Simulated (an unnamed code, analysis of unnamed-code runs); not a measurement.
# Br_S under the (111) surface of K2S: energy against depth

How does the energy of Br_S change with depth under the (111) face of K2S? Model: a cell of 36 host atoms with 1 S taken out and 1 Br put in, a symmetric slab with vacuum.

Main program and level: unnamed code; plane-wave PAW DFT, PBE; a slab with vacuum, neutral defects.

**1. The starting structure**

The cell holds 36 atoms: 24 K, 11 S and 1 Br. Cell: a = 10.485 Å, b = 10.485 Å, c = 24.000 Å, α = 90.0°, β = 90.0°, γ = 60.0°. It derives from K2S (space group Fm-3m), repeated 2×2×1. Vacuum lies along c. Nearest the centre at fractional (0.501, 0.499, 0.681): Br34 at 0.00 Å, K12 at 3.20 Å, K21 at 3.21 Å, K3 at 3.21 Å, K14 at 3.22 Å, K32 at 3.23 Å, K23 at 3.23 Å, K29 at 3.26 Å.

Coordinates:

```xyz
36
Lattice="10.4848 0.0000 0.0000 5.2424 9.0801 0.0000 0.0000 0.0000 24.0000" Properties=species:S:1:pos:R:3
K     2.6236    1.5059    8.7629
K     0.0043   -0.0060   13.0918
K     5.2432    3.0219   17.3996
K     5.2471    3.0218   10.9040
K     2.6248    1.5064   15.2347
K    -0.0002   -0.0042    6.5938
S     0.0035   -0.0048   16.3520
S     5.2454    3.0213    7.6524
S     2.6252    1.5104   11.9995
K     5.2455    6.0497    8.7589
K     2.6259    4.5368   13.0895
K     7.8681    7.5602   17.4057
K     7.8677    7.5621   10.9044
K     5.2465    6.0487   15.2348
K     2.6241    4.5324    6.5957
S     2.6236    4.5354   16.3418
S     7.8660    7.5625    7.6482
S     5.2461    6.0507   11.9978
K     7.8675    1.5086    8.7608
K     5.2477   -0.0041   13.0937
K    10.4884    3.0243   17.4033
K    10.4897    3.0215   10.9073
K     7.8685    1.5049   15.2401
K     5.2435   -0.0057    6.5946
S     5.2460   -0.0055   16.3466
S    10.4887    3.0207    7.6504
S     7.8690    1.5097   11.9999
K    10.4886    6.0470    8.7622
K     7.8663    4.5347   13.0919
K    13.1096    7.5580   17.4047
K    13.1092    7.5633   10.9040
K    10.4881    6.0475   15.2319
K     7.8676    4.5364    6.5974
Br    7.8664    4.5354   16.3471
S    13.1079    7.5619    7.6507
S    10.4871    6.0506   11.9962
```

The cell's shortest repeat is 10.5 Å.

**2. The clean slab**

The slab is cut stoichiometric, symmetric and without a dipole, at the in-plane lattice of the database's bulk structure, and all its atoms relax. Miller indices refer to pymatgen's conventional standard cell, whose axes can be ordered otherwise than in the space-group symbol.

File slab/input.yaml:

```yaml
crystal:
  lattice:
    - [5.242404, 0.0, 0.0]
    - [2.621202, 4.540055, 0.0]
    - [0.0, 0.0, 24.0]
  atoms:
    - { symbol: K, position: [0.3333333, 0.3333333, 0.3662373] }
    - { symbol: K, position: [0.0, 0.0, 0.5445876] }
    - { symbol: K, position: [0.6666667, 0.6666667, 0.7229378] }
    - { symbol: K, position: [0.6666667, 0.6666667, 0.4554124] }
    - { symbol: K, position: [0.3333333, 0.3333333, 0.6337627] }
    - { symbol: K, position: [0.0, 0.0, 0.2770622] }
    - { symbol: S, position: [0.0, 0.0, 0.6783502] }
    - { symbol: S, position: [0.6666667, 0.6666667, 0.3216498] }
    - { symbol: S, position: [0.3333333, 0.3333333, 0.5] }
basis:
  ecutwfc: 420
  xc_grid: 2
hamiltonian:
  xc: pbe
kpoints:
  mp_grid: { grid: [4, 4, 1] }
scf:
  occupations: { method: fermi_dirac, width: 0.01 }
  max_iter: 100
relax:
  f_tol: 0.01
  max_steps: 100
  random_displacement: { amplitude: 0.03, seed: 2801 }
output:
  forces: true
  eigenvalues: true
```

The run is started by

```console
dft run input.yaml --threads 8 --pin off --max-ram 18841MiB --backend cpu --events-out ev --progress --plain --runs-dir out
```

Numbers of over 12 decimals in the logs are rounded to 6 here.

The log of the run:

```text
[... repeated set-up lines and file paths are left out, and long positions are rounded to six places ...]
The last accepted step is kept in <dir> (removed where the run ends without a failure and the disk answers)
Engine: dft, aarch64-unknown-linux-gnu
Pseudopotentials: kind: paw
Pseudopotential: K, paw, valence charge 9, recommended cutoff 420 eV (normal), K.paw
Pseudopotential: S, paw, valence charge 6, recommended cutoff 420 eV (normal), S.paw
Functional definition: PBE
  parameter kappa = 0.804
  parameter beta = 0.066725
  exchange = pbe_x(kappa = kappa, mu = beta*pi^2/3)
  correlation = pbe_c(beta = beta)
Crystal: 9 atoms, lattice volume = 571.219 Å³
Basis set: ecut = 420 eV, 11151 PW (Γ), exchange–correlation on 72×72×324 points (8 copies of the dense FFT grid, shifted against one another)
Bands: 45, of which v1, the nominal top of the filled ones, is band 36 counted from 1 (35 counted from 0)
Symmetry: 1 space group operations
k-points: 10 of 16 (time reversal used)
Non-local potential: K, projectors of the file, l = 0: 3, l = 1: 2, l = 2: 2
Non-local potential: S, projectors of the file, l = 0: 2, l = 1: 2, l = 2: 2
PAW form: soft (Blöchl's): semilocal exchange-correlation on the pseudo side does not see the compensation charge
PAW one-centre angular grid: K, 110 points (default); XC on 64 Gauss nodes
PAW one-centre angular grid: S, 110 points (default); XC on 64 Gauss nodes
Initial density: superposition of atomic densities (neutral atoms: chi_scale 0, normalization atom), corrected by the library's trained network
Initial wavefunctions: pseudopotential atomic-orbital guess
Functional: x = pbe(κ = 0.804, μ = 0.219515), c = pbe(β = 0.066725)
SCF iter   1: F=—  HF=-11942.054761 eV  |F-HF|=—  |Δ(HF+E_count)|=         —  Δρ=5.51e-4  dr2=1.74e-2  ethr=1.77e-3  ⟨swp⟩=12.3  Hψ=2320  notcnv=0  defer=1
preconditioner: auto → Resta (q_TF=auto, 1.932 Å⁻¹)  ε∞=1.9  [insulator: Δε(μ)=2.042 eV  Ē_g=12.997 eV  σ=0.010 eV  W_gap=1.00  n_scr=80 (ndim 8)  ℏωp=12.0 eV  f_vac=0.480  D(μ)=0.00/eV (n_scr^D=0)  ε∞_Penn≈1.9  vacuum switching on, ρ_ref=1.2e-2 e/Å³]
SCF iter   2: F=—  HF=-11942.055405 eV  |F-HF|=—  |Δ(HF+E_count)|=   6.44e-4  Δρ=3.58e-4  dr2=1.80e-3  ethr=2.42e-5  ⟨swp⟩=3.3  Hψ=940  notcnv=0  defer=40
SCF iter   3: F=—  HF=-11942.056490 eV  |F-HF|=—  |Δ(HF+E_count)|=   1.09e-3  Δρ=1.31e-4  dr2=3.19e-4  ethr=2.50e-6  ⟨swp⟩=3.0  Hψ=581  notcnv=0  defer=40
SCF iter   4: F=—  HF=-11942.056812 eV  |F-HF|=—  |Δ(HF+E_count)|=   3.22e-4  Δρ=6.15e-5  dr2=6.95e-5  ethr=4.43e-7  ⟨swp⟩=3.0  Hψ=602  notcnv=0  defer=40
SCF iter   5: F=—  HF=-11942.056864 eV  |F-HF|=—  |Δ(HF+E_count)|=   5.22e-5  Δρ=1.66e-5  dr2=3.69e-6  ethr=9.66e-8  ⟨swp⟩=2.4  Hψ=592  notcnv=0  defer=40
[...]
SCF 1 converged in 8 iterations: F = -11942.056870 eV  dr2 = 1.04e-9
[...]
relax step   1: F+E_penalty+E_count = -11942.05686955 eV  Δ(F+E_penalty+E_count) = +0.000e0 eV  max|allowed force component| = 1.727e-1 eV/Å  Δτ_max = 0.0000 Å  (8 SCF iters, dr2 threshold 2.50e-6 eV, accepted)
[...]
relax step   2: F+E_penalty+E_count = -11942.07058362 eV  Δ(F+E_penalty+E_count) = -1.371e-2 eV  max|allowed force component| = 2.745e-2 eV/Å  Δτ_max = 0.0745 Å  (6 SCF iters, dr2 threshold 1.86e-6 eV, accepted)
[...]
relax step   4: F+E_penalty+E_count = -11942.07184112 eV  Δ(F+E_penalty+E_count) = -1.452e-4 eV  max|allowed force component| = 1.558e-3 eV/Å  Δτ_max = 0.0124 Å  (5 SCF iters, accepted)
SCF converged after 5 iterations
Free energy (F): -11942.071841 eV
Harris-Foulkes:  -11942.071841 eV  (|F-HF|=1.17e-8)
Internal energy: -11942.071841 eV  (E = F + TS)
E sigma→0 (E₀):  -11942.071841 eV
Fermi energy:    0.963348 eV
--- Per-component energies (eV) ---
  E_band       = -885.008989
  E_kinetic    = 1844.725293
  E_local      = -21529.868645  (includes V_loc(G=0)·N_el)
  E_nonlocal   = 160.946730
  E_hartree    = 10040.729681
  E_xc         = -1104.415409
  E_vxc        = -1254.248840  (∫ρ·V_xc dr)
  E_paw        = -6491.828752  (= ΣΔE_a)
  E_vpaw       = -188.029343  (= ΣTr[D̂ρ^β])
  E_aug_tail   = -0.000014  (compensation charges beyond the density's cutoff)
  E_ewald      = 5137.639275
  E_smearing   = -0.000000  (= −TS)
  E_closure    = 0.000000  (closes the sum)
  Σ components = -11942.071841   (vs F -11942.071841, Δ=0.00e0)
--- Forces (eV/Å), atoms counted from 1 ---
  atom   1  K      0.00006996     0.00015431     0.00018427
  atom   2  K      0.00011950     0.00011096    -0.00007933
  atom   3  K     -0.00109873     0.00155960    -0.00035300
  atom   4  K      0.00000100    -0.00027940    -0.00021049
  atom   5  K      0.00020845     0.00004188     0.00004976
  atom   6  K      0.00021298     0.00055700    -0.00022683
  atom   7  S      0.00051148    -0.00103252     0.00009540
  atom   8  S     -0.00035511    -0.00104010    -0.00007791
  atom   9  S      0.00033443    -0.00005970     0.00059626
  max |Σ_I F_I| component: 2.19e-5 eV/Å
--- Band table (eV; the first three rows and the last of 10) ---
  k-point 0: bands = ["-29.8066", "-29.8060", "-29.3510", "-29.3348", [... 37 left out ...] "4.8182", "4.8304", "5.3980", "5.3988"]
  k-point 1: bands = ["-29.8059", "-29.8053", "-29.3428", "-29.3316", [... 37 left out ...] "4.6069", "4.8793", "5.1654", "5.3133"]
  [... further k-points left out ...]
--- Relaxed structure (4 steps of the walk, 4 accepted, 0 SCFs on fresh bases) ---
  F+E_penalty+E_count = -11942.07184112 eV   max|allowed force component| = 1.558e-3 eV/Å
  atoms:
    - { symbol: K, position: [0.334343, 0.332483, 0.365067] }
    - { symbol: K, position: [0.001146, -0.001129, 0.545515] }
    - { symbol: K, position: [0.668375, 0.665038, 0.725154] }
    - { symbol: K, position: [0.667720, 0.665692, 0.454368] }
    - { symbol: K, position: [0.334722, 0.331971, 0.634809] }
    - { symbol: K, position: [0.001007, -0.000866, 0.274751] }
    - { symbol: S, position: [0.001429, -0.001370, 0.681091] }
    - { symbol: S, position: [0.667651, 0.665921, 0.318795] }
    - { symbol: S, position: [0.334408, 0.332282, 0.499933] }
```

Elapsed: 12 s, on 8 threads of Arm Neoverse V1, shared host; peak memory 1.2 GiB; 93 s of CPU time.

The steps of the relaxation:

| step | energy less that of the first step (eV) | largest force component (eV/Å) |
| --- | --- | --- |
| 1 | 0.0000 | 0.1727 |
| 2 | -0.0137 | 0.0274 |
| 3 | -0.0148 | 0.0099 |
| 4 | -0.0150 | 0.0016 |

The atoms that moved most (Å, from the sites as typed, ahead of the random displacement, the mean shift of all atoms taken out):

```
atom     dx      dy      dz  length
  S7  0.001  -0.001   0.067   0.067
  S8  0.000   0.002  -0.067   0.067
  K3  0.001  -0.002   0.055   0.055
  K6  0.000   0.001  -0.054   0.054
  K1  0.000   0.001  -0.027   0.027
  K5  0.000  -0.001   0.026   0.027
  K4  0.000   0.001  -0.024   0.024
  K2  0.000   0.000   0.024   0.024
```

With the common shift taken out, atoms move by up to 0.07 Å from the bulk-cut sites, and by up to 0.07 Å along the normal.

On a dense mesh the slab's energy differs by under 1 meV an atom, so the sampling is kept; the layers are compared at one sampling, where most of this error should cancel, which was not tested.

**3. Does the supercell reconstruct?**

The clean supercell is relaxed from displaced atoms, since a reconstruction that only the larger cell allows would otherwise be counted to the defect.

File pristine.relax/input.yaml:

```yaml
crystal:
  lattice:
    - [10.484808, 0.0, 0.0]
    - [5.242404, 9.08011, 0.0]
    - [0.0, 0.0, 24.0]
  atoms:
    - { symbol: K, position: [0.16717147, 0.16624127, 0.36506654] }
    - { symbol: K, position: [0.0005728, -0.00056469, 0.5455155] }
    - { symbol: K, position: [0.33418739, 0.33251897, 0.72515449] }
    - { symbol: K, position: [0.33385982, 0.33284596, 0.45436753] }
[... 26 atom lines left out ...]
    - { symbol: K, position: [0.83385982, 0.83284596, 0.45436753] }
    - { symbol: K, position: [0.66736115, 0.66598533, 0.63480938] }
    - { symbol: K, position: [0.50050339, 0.49956694, 0.274751] }
    - { symbol: S, position: [0.5007144, 0.49931483, 0.68109056] }
    - { symbol: S, position: [0.83382557, 0.83296052, 0.31879507] }
    - { symbol: S, position: [0.66720405, 0.66614099, 0.49993342] }
basis:
  ecutwfc: 420
  xc_grid: 2
hamiltonian:
  xc: pbe
kpoints:
  mp_grid: { grid: [2, 2, 1] }
scf:
  occupations: { method: fermi_dirac, width: 0.01 }
  max_iter: 80
output:
  forces: true
relax:
  f_tol: 0.015
  max_steps: 80
  random_displacement: { amplitude: 0.05, seed: 2810 }
```

The log of the run:

```text
[...]
Crystal: 36 atoms, lattice volume = 2284.877 Å³
Basis set: ecut = 420 eV, 44739 PW (Γ), exchange–correlation on 144×144×324 points (8 copies of the dense FFT grid, shifted against one another)
Bands: 180, of which v1, the nominal top of the filled ones, is band 144 counted from 1 (143 counted from 0)
Symmetry: 1 space group operations
k-points: 4
[...]
SCF iter   1: F=—  HF=-47768.183365 eV  |F-HF|=—  |Δ(HF+E_count)|=         —  Δρ=5.61e-4  dr2=5.87e-2  ethr=1.77e-3  ⟨swp⟩=7.8  Hψ=3063  notcnv=0  defer=43
[...]
SCF iter   6: F=-47768.195223 eV  HF=-47768.195222 eV  |F-HF|=4.47e-7  |Δ(HF+E_count)|=   1.87e-5  Δρ=3.39e-6  dr2=3.86e-7  ethr=1.95e-9  ⟨swp⟩=4.0  Hψ=2032  notcnv=0
SCF 1 converged in 6 iterations: F = -47768.195223 eV  dr2 = 3.86e-7
[...]
- { symbol: S, position: [0.000381, 2.831513616208599e-5, 0.681310] }
    - { symbol: S, position: [0.333696, 0.333302, 0.318824] }
    - { symbol: S, position: [0.166992, 0.166897, 0.499954] }
    - { symbol: K, position: [0.166940, 0.666820, 0.364932] }
    - { symbol: K, position: [0.000408, 0.500206, 0.545372] }
[...]
- { symbol: S, position: [0.000266, 0.500044, 0.680884] }
    - { symbol: S, position: [0.333569, 0.833426, 0.318651] }
    - { symbol: S, position: [0.166949, 0.666926, 0.499882] }
[...]
- { symbol: S, position: [0.500420, -4.197390671715163e-5, 0.681084] }
    - { symbol: S, position: [0.833812, 0.333234, 0.318743] }
    - { symbol: S, position: [0.667163, 0.166823, 0.499970] }
[...]
- { symbol: K, position: [0.833931, 0.832932, 0.725173] }
    - { symbol: K, position: [0.833605, 0.833508, 0.454308] }
    - { symbol: K, position: [0.667082, 0.666580, 0.634636] }
    - { symbol: K, position: [0.500361, 0.500158, 0.274867] }
    - { symbol: S, position: [0.500303, 0.500044, 0.681105] }
    - { symbol: S, position: [0.833558, 0.833360, 0.318756] }
    - { symbol: S, position: [0.666815, 0.666918, 0.499816] }
[key lines of the parts left out:]
SCF converged after 3 iterations
Free energy (F): -47768.287217 eV
Fermi energy:    0.962936 eV
```

The job ended after 44 s (8 threads; peak memory 7 GiB).

Atoms end at most 0.01 Å from the small cell's positions, so the small cell's structure is at least a local minimum.

(Part 1 of 3 ends here.)

[Logs are printed without paths, hosts, clocks, repeated set-up lines and the standing remarks that a program may print on its own settings, such as how far it seeks lower states.]

[Hosts, paths, dates, database ids (printed as entryN), source tags and the programs' standing remarks are cut or masked in the printed files.]

[Maps of the electrostatic potential energy from the unnamed code leave out the sawtooth potential of an applied field or a dipole correction, so their vacuum need not be flat.]
